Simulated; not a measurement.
# The AlP/GaP superlattice along [001]: levels across the interface, part 2 of 2

Wanted: how the levels line up in the AlP/GaP superlattice along [001].

DFT, LDA, plane-wave PAW, default files, scalar-relativistic.

So far: Starting point; Bands by layer.

## 2. Bands by layer (continued)

Shapes are the site's partial DOS without matrix elements, which overweights lines from ligand s bands. The intensity by emission energy less the core level's binding energy, zero at the valence-band maximum; read off at these points; 7 of 15 lines; values in % of the unpolarised maximum:

```csv
emission energy less the core level's binding energy (eV),Al K-beta,"Al K-beta, E along x","Al K-beta, E along y","Al K-beta, E along z","Al L2,3",P K-beta,"P K-beta, E along x"
-16.00,1.18,1.19,1.19,1.18,0.529,0.632,0.635
-15.50,1.43,1.44,1.44,1.42,0.650,0.849,0.853
-15.00,1.77,1.78,1.78,1.76,0.828,1.18,1.19
-14.50,2.18,2.19,2.19,2.18,1.06,1.42,1.43
-14.00,2.68,2.68,2.68,2.68,1.36,1.31,1.32
-13.50,3.46,3.45,3.45,3.49,1.90,1.14,1.14
-13.00,4.84,4.80,4.80,4.92,3.00,1.13,1.14
-12.50,7.42,7.33,7.33,7.59,5.61,1.31,1.32
-12.00,12.3,12.2,12.2,12.5,11.4,1.69,1.70
-11.50,20.6,20.7,20.7,20.5,19.6,2.24,2.25
-11.00,32.3,32.6,32.6,31.8,26.1,2.84,2.86
-10.50,45.6,45.9,45.9,44.8,29.7,3.32,3.34
-10.00,53.1,53.4,53.4,52.5,27.0,3.41,3.42
-9.50,43.7,43.9,43.9,43.3,15.7,3.13,3.14
-9.00,24.8,24.9,24.9,24.7,7.17,3.01,3.02
-8.50,13.5,13.5,13.5,13.4,4.19,3.40,3.44
-8.00,8.90,8.99,8.99,8.74,3.43,4.49,4.55
-7.50,7.42,7.58,7.58,7.10,3.73,6.89,7.04
-7.00,8.13,8.53,8.53,7.33,5.67,12.6,12.9
-6.50,11.8,12.7,12.7,10.0,13.1,23.1,23.3
-6.00,18.0,18.6,18.6,16.9,36.4,32.1,31.9
-5.50,25.4,24.7,24.7,26.8,91.5,38.6,38.9
-5.00,27.0,26.1,26.1,28.7,79.4,37.9,38.3
-4.50,27.6,27.3,27.3,28.4,39.9,35.5,35.7
-4.00,42.2,42.4,42.4,41.9,24.5,44.6,44.7
-3.50,65.2,65.4,65.4,64.8,23.7,61.3,61.5
-3.00,80.5,80.9,80.9,79.8,22.7,75.3,75.6
-2.50,96.4,96.7,96.7,95.9,20.4,91.0,91.4
-2.23,100.0,99.9,99.9,100,18.2,97.1,97.3
-2.00,98.0,98.0,98.0,98.0,15.1,99.5,99.6
-1.50,83.2,83.6,83.6,82.5,10.2,97.6,97.4
-1.00,55.5,55.7,55.7,55.1,5.24,79.8,78.9
-0.50,26.6,26.8,26.8,26.4,2.30,48.9,47.6
0.00,11.2,11.4,11.4,10.9,0.972,23.0,22.2
0.50,5.61,5.66,5.66,5.51,0.589,9.94,9.72
1.00,3.63,3.65,3.65,3.59,0.477,5.67,5.59
```

Sums over each group's atoms; left-over states aren't shared out by site. Site centres, by row:

```csv
group,element,shell,occupied states,centre of occupied part (eV),centre up to the window's top (eV)
AlP middle,P,3s,1.33,-9.398,-7.451
AlP middle,P,3p,3.985,-2.908,-2.434
AlP middle,Al,3s,0.8516,-6.377,-3.404
AlP middle,Al,3p,1.774,-4.993,-2.598
GaP middle,P,3s,1.315,-9.448,-7.269
GaP middle,P,3p,3.635,-3.177,-2.408
GaP middle,Ga,4s,1.092,-7.106,-4.191
GaP middle,Ga,4p,1.924,-4.829,-2.961
GaP middle,Ga,3d,9.983,-14.42,-14.41
other atoms,Al,3s,2.56,-6.353,-3.463
other atoms,Al,3p,5.323,-4.979,-2.608
other atoms,P,3s,7.937,-9.419,-7.369
other atoms,P,3p,22.86,-3.031,-2.418
other atoms,Ga,4s,3.272,-7.117,-4.176
other atoms,Ga,4p,5.769,-4.837,-2.962
other atoms,Ga,3d,29.95,-14.44,-14.43
```

The spectra weight each projected shell by its atomic cross section (Dirac–Hartree–Slater) and angular factor, for linear light with the analyser at 0° from the polarisation. Broadening, on top of any smearing of the DOS itself: a Gaussian of 0.15 eV and a Lorentzian of 0.05 eV plus 0.08 times the binding energy (full widths), Fermi edge at 20 K. Curves are cut 10 eV under the photon energy, above any shell that the free atom's threshold puts out of reach, or at the lower edge of the window: 11.2 eV at 21.2 eV, 16.5 eV at 40.8 eV, 16.5 eV at 100 eV, 16.5 eV at 1486.7 eV and 16.5 eV at 8047.8 eV. Dipole terms alone, which is rough above 3 keV; no background, satellites or final-state effects.

How the area divides among the shells (%):

```csv
shell,21.2 eV,40.8 eV,100 eV,1486.7 eV,8047.8 eV
Al 3s,3.4,5.1,0.9,2.1,5.7
Al 3p,0.8,4.7,1.2,0.3,0.1
P 3s,4.8,22.0,5.2,14.1,43.7
P 3p,73.3,21.5,13.2,6.0,2.6
Ga 4s,0.2,2.8,0.8,4.5,28.0
Ga 4p,17.4,1.7,0.2,2.5,3.8
Ga 3d,0.0,42.2,78.4,70.5,16.0
```

Cross sections used, in Mb an electron:

```csv
shell,21.2 eV,40.8 eV,100 eV,1486.7 eV,8047.8 eV
Al 3s,0.15,0.15,0.053,3.5e-4,4.3e-6
Al 3p,0.070,0.10,0.040,4.0e-5,1.0e-7
P 3s,0.075,0.21,0.097,7.5e-4,1.1e-5
P 3p,0.40,0.15,0.10,1.6e-4,4.8e-7
Ga 4s,0.0091,0.067,0.038,5.8e-4,1.6e-5
Ga 4p,0.35,0.035,0.0097,2.1e-4,1.9e-6
Ga 3d,-,0.40,0.81,0.0015,2.2e-6
```

Regions along c: AlP middle from 2.7 to 6.7 Å, GaP middle from 13.5 to 17.4 Å.

States with weight above 0.08 nearest the zero at M of the zone, within the window kept, -6.8 to 3.9 eV (levels that the program groups as degenerate share a row):

```csv
E (eV),"weight, total","weight, AlP middle","weight, GaP middle"
-2.50,1.00,0.26,0.18
-2.50,1.00,0.19,0.11
-2.49,2.00,0.41,0.31
1.31,1.00,0.21,0.07
1.35,1.00,0.34,0.13
1.94,2.00,0.32,0.39
2.47,1.00,0.16,0.06
2.55,1.00,0.07,0.07
2.57,1.00,0.31,0.37
2.64,1.00,0.12,0.28
```

States with weight above 0.08 nearest the zero at Γ of the zone, within the window kept, -6.8 to 3.9 eV (levels that the program groups as degenerate share a row):

```csv
E (eV),"weight, total","weight, AlP middle","weight, GaP middle"
-1.65,2.00,0.47,0.47
-1.41,1.00,0.35,0.17
-1.39,1.00,0.08,0.14
-0.74,2.00,0.76,0.30
-0.68,2.00,0.13,0.24
-0.04,2.00,0.15,0.60
0.00,1.00,0.12,0.24
1.21,1.00,0.37,0.02
1.48,1.00,0.06,0.23
1.58,1.00,0.02,0.40
```

The largest force component on a free atom is 0.001 eV/Å, so the atoms are at rest for these settings too.

## 3. An end member: AlP

System of this step: AlP. Symmetry: I-4m2, No. 119, tetragonal system. Conventional cell: a = 3.854 Å, b = 3.854 Å, c = 5.413 Å, α = 90.00°, β = 90.00°, γ = 90.00°. Al has 4 P at 2.35 Å nearest. Nearest to P lie 4 Al at 2.35 Å. Farther neighbours are not listed.

The pure end member fixes one end of the scale.

input.yaml reads:

```yaml
crystal:
  lattice:
    - [3.8540855109, 0.0, 0.0]
    - [0.0, 3.8540855109, 0.0]
    - [0.0, 0.0, 5.4125647477]
  atoms:
    - { symbol: Al, position: [0.0, 0.0, 0.0] }
    - { symbol: P, position: [0.5, 0.0, 0.25] }
    - { symbol: Al, position: [0.5, 0.5, 0.5] }
    - { symbol: P, position: [0.0, 0.5, 0.75] }
kpoints:
  mp_grid: { grid: [8, 8, 6] }
scf:
  occupations: { method: fermi_dirac, width: 0.02 }
  n_extra_bands: 8
hamiltonian:
  xc: lda
  pseudopotentials: { kind: paw }
output:
  forces: true
  stress: true
  write_potential: true
  volumetric_format: []
  dos:
    projected: true
    de: 0.05
    e_range: [-30, 12]
    nscf_kmesh: { grid: [12, 12, 8] }
```

The run is started by

```sh
dft run input.yaml --threads 2 --pin off --max-ram 8192MiB --backend cpu --events-out ev --progress --plain --runs-dir out
```

The job ended after 9 s (2 threads of Intel Xeon at 2.80GHz (Skylake/Cascade Lake), shared host; peak memory 0.4 GiB; 17 s of CPU time).

This step gave:

- free energy: -2480.0837 eV
- Fermi energy: 5.696 eV
- symmetry operations: 16
- pressure: -0.1977 GPa
- gap on the k-mesh: 1.378 eV
- share of occupied states in no projected shell: 0.0073 of the occupied states in the window

From the valence-band maximum. The planar mean, electrostatic potential by z:

```csv
z (Å),"planar mean, electrostatic potential (eV)"
0.00,-1.14
0.27,-1.35
0.54,-1.82
0.81,-3.03
0.95,-3.96
1.22,-5.46
1.49,-5.46
1.76,-3.96
2.03,-2.29
2.30,-1.55
2.57,-1.19
2.71,-1.14
2.98,-1.35
3.25,-1.82
3.52,-3.03
3.79,-4.85
4.06,-5.67
4.33,-4.85
4.47,-3.96
4.74,-2.29
5.01,-1.55
5.28,-1.19
```

The spectra weight each projected shell by its atomic cross section (Dirac–Hartree–Slater) and angular factor, for unpolarised light with the analyser at 54.7° from the beam. Broadening, on top of any smearing of the DOS itself: a Gaussian of 0.45 eV and a Lorentzian of 0.2 eV plus 0.08 times the binding energy (full widths), Fermi edge at 77 K. Curves are cut 10 eV under the photon energy, above any shell that the free atom's threshold puts out of reach, or at the lower edge of the window: 11.2 eV at 21.2 eV, 13.1 eV at 60 eV, 13.1 eV at 900 eV, 13.1 eV at 1486.7 eV and 13.1 eV at 8047.8 eV. Dipole terms alone, which is rough above 3 keV; no background, satellites or final-state effects.

How the area divides among the shells (%):

```csv
shell,21.2 eV,60 eV,900 eV,1486.7 eV,8047.8 eV
Al 3s,6.5,7.9,12.9,14.8,18.3
Al 3p,6.4,13.0,4.8,3.5,0.9
P 3s,5.0,20.4,41.4,49.7,71.0
P 3p,82.1,58.7,40.9,31.9,9.7
```

Cross sections used, in Mb an electron:

```csv
shell,21.2 eV,60 eV,900 eV,1486.7 eV,8047.8 eV
Al 3s,0.15,0.11,0.0011,3.5e-4,4.3e-6
Al 3p,0.070,0.084,1.9e-4,4.0e-5,1.0e-7
P 3s,0.075,0.18,0.0022,7.5e-4,1.1e-5
P 3p,0.40,0.17,7.2e-4,1.6e-4,4.8e-7
```

## 4. An end member: GaP

System of this step: GaP. Symmetry: I-4m2, No. 119, tetragonal system. Conventional cell: a = 3.854 Å, b = 3.854 Å, c = 5.334 Å, α = 90.00°, β = 90.00°, γ = 90.00°. Ga has 4 P at 2.34 Å nearest. P has 4 Ga at 2.34 Å nearest. Farther neighbours are not listed.

input.yaml, the sections that differ from step 3:

```yaml
crystal:
  lattice:
    - [3.8540855109, 0.0, 0.0]
    - [0.0, 3.8540855109, 0.0]
    - [0.0, 0.0, 5.3343449296]
  atoms:
    - { symbol: Ga, position: [0.0, 0.0, 0.0] }
    - { symbol: P, position: [0.5, 0.0, 0.25] }
    - { symbol: Ga, position: [0.5, 0.5, 0.5] }
    - { symbol: P, position: [0.0, 0.5, 0.75] }
# kpoints, scf, hamiltonian, output: as in step 3
```

Wall time 13 s (2 threads); peak memory 0.43 GiB.

Numbers from this step:

| Quantity | Value |
| --- | --- |
| free energy | -8867.5265 eV |
| Fermi energy | 7.787 eV |
| pressure | -0.9981 GPa |
| gap on the k-mesh | 1.198 eV |
| share of occupied states in no projected shell | 0.0026 of the occupied states in the window |

Simulated valence spectra by photon energy, shown to 13 eV, since a deeper line would dwarf them at some energies; the 100 % can be that line's tail at the edge; this run's widths, added to any smearing of the DOS itself: Gaussian 0.3 eV, Lorentzian 0.05 eV plus 0.05 an eV of depth. The intensity by binding energy, zero at the valence-band maximum; values in % of the maximum within 13 eV:

```csv
binding energy (eV),21.2 eV,100 eV,1486.7 eV,8047.8 eV
-1.0,0.902,1.69,1.88,0.638
-0.5,1.35,1.95,2.19,0.777
0.0,4.12,3.18,3.51,1.25
0.5,25.6,11.9,13.0,4.71
1.0,55.0,22.8,26.4,10.8
1.5,90.7,35.2,43.1,19.0
2.0,94.9,36.0,47.4,23.7
2.5,99.1,36.7,50.9,27.4
3.0,86.8,32.5,48.3,29.4
3.5,70.6,27.3,42.8,28.3
4.0,55.6,22.5,36.1,24.9
4.5,19.9,12.1,22.0,20.0
5.0,16.9,12.3,24.5,25.3
5.5,20.5,14.9,31.7,35.4
6.0,29.2,19.9,45.3,55.3
6.5,46.5,29.4,71.9,96.4
7.0,20.7,16.7,36.6,46.4
7.5,4.95,9.13,14.1,11.6
8.0,2.78,9.09,12.4,7.44
8.5,2.58,10.5,14.5,8.02
9.0,3.91,13.6,21.3,13.1
9.5,11.6,23.8,49.6,38.2
10.0,22.8,38.3,91.2,77.9
10.5,21.9,41.6,95.3,83.2
11.0,13.7,40.1,80.3,65.9
11.5,-,42.2,70.3,50.2
12.0,-,50.2,68.9,38.5
12.5,-,67.4,76.2,26.8
```

From the valence-band maximum. Planar mean, electrostatic potential against z:

z (Å), planar mean, electrostatic potential (eV) and a bar from the least value:
```
     0.00      -2.70 ##############################
     0.15      -2.68 ##############################
     0.30      -2.66 ##############################
     0.44      -2.64 ##############################
     0.59      -2.85 ############################
     0.74      -3.41 ########################
     0.89      -4.26 ################
     1.04      -5.21 ########
     1.19      -5.94 ##
     1.33      -6.20 
     1.48      -5.94 ##
     1.63      -5.21 ########
     1.78      -4.26 ################
     1.93      -3.41 ########################
     2.07      -2.85 ############################
     2.22      -2.64 ##############################
     2.37      -2.66 ##############################
     2.52      -2.68 ##############################
     2.67      -2.70 ##############################
     2.82      -2.68 ##############################
     2.96      -2.66 ##############################
     3.11      -2.64 ##############################
     3.26      -2.85 ############################
     3.41      -3.41 ########################
     3.56      -4.26 ################
     3.70      -5.21 ########
     3.85      -5.94 ##
     4.00      -6.20 
     4.15      -5.94 ##
     4.30      -5.21 ########
     4.45      -4.26 ################
     4.59      -3.41 ########################
     4.74      -2.85 ############################
     4.89      -2.64 ##############################
     5.04      -2.66 ##############################
     5.19      -2.68 ##############################
```

Recipe: projected DOS times atomic cross section and asymmetry factor (unpolarised light, 54.7° from the beam), occupied states only, Fermi edge at 300 K, a Lorentzian width of 0.05 eV growing by 0.05 eV per eV of binding energy, and a resolution of 0.3 eV. Curves are cut 10 eV under the photon energy, above any shell that the free atom's threshold puts out of reach, or at the lower edge of the window: 11.2 eV at 21.2 eV, 16.4 eV at 100 eV, 16.4 eV at 1486.7 eV and 16.4 eV at 8047.8 eV. Matrix elements of the solid and inelastic losses aren't modelled, nor non-dipole terms, which matter above 3 keV.

Share of each shell in the spectrum's area (%), by photon energy:

```csv
shell,21.2 eV,100 eV,1486.7 eV,8047.8 eV
Ga 4s,0.4,0.5,3.7,30.5
Ga 4p,29.7,0.2,2.4,6.4
Ga 3d,0.0,93.5,84.9,36.6
P 3s,3.6,1.5,5.7,23.6
P 3p,66.3,4.3,3.4,3.0
```

Cross sections used, in Mb an electron:

```csv
shell,21.2 eV,100 eV,1486.7 eV,8047.8 eV
Ga 4s,0.0091,0.038,5.8e-4,1.6e-5
Ga 4p,0.35,0.0097,2.1e-4,1.9e-6
Ga 3d,-,0.81,0.0015,2.2e-6
P 3s,0.075,0.097,7.5e-4,1.1e-5
P 3p,0.40,0.10,1.6e-4,4.8e-7
```

## 5. What came out

| Item | Value |
| --- | --- |
| valence top of GaP above that of AlP | +0.57 eV (mean potential over one period in the middle of each side, tied to the strained bulks) |
| gaps of the strained bulks | AlP 1.38 eV, GaP 1.20 eV |

What this shows: The valence top of GaP above that of AlP comes to +0.57 eV. Step by step: the mean potential in the middle of the AlP side and of the GaP side, each less its bulk's mean potential counted from that bulk's valence top, puts the two valence tops at -0.31 and +0.26 eV on the superlattice's scale. A full set of core levels wasn't obtained in this session. At 21.2 eV the valence spectrum has its highest listed peaks within 10.8 eV at 1.6 eV (P 3p), 2.2 eV (P 3p), 3.5 eV (P 3p) and 5.4 eV (P 3p). At 1486.7 eV the valence spectrum has its highest listed peaks within 13 eV at 1.6 eV (P 3p), 2.2 eV (P 3p), 5.4 eV (mixed, Al 3s leading), 6.3 eV (Ga 4s) and 10.0 eV (P 3s), and the deeper Ga 3d line at 14.5 eV is higher still (without the spin–orbit splitting that a measurement shows). The shell named is the one with most of the intensity, cross sections included, not always the one with most states there. In the main run, from 1486.7 eV towards hard X-rays the P 3s share grows by 30 points, as its cross section falls more slowly with photon energy than those of the shells it gains on. Semilocal functionals put filled localised shells such as Ga 3d too near the top of the filled states. The offset carries the semilocal error of both valence tops and lacks spin–orbit coupling, and each side is only a few planes thick. Semilocal gaps are too small as a rule.

[Logs are printed without paths, hosts, clocks, repeated set-up lines and the standing remarks that a program may print on its own settings, such as how far it seeks lower states.]

[Hosts, paths, dates, database ids (printed as entryN), source tags and the programs' standing remarks are cut or masked in the printed files.]

[Maps of the electrostatic potential energy from the program leave out the sawtooth potential of an applied field or a dipole correction, so their vacuum need not be flat; work functions include it.]
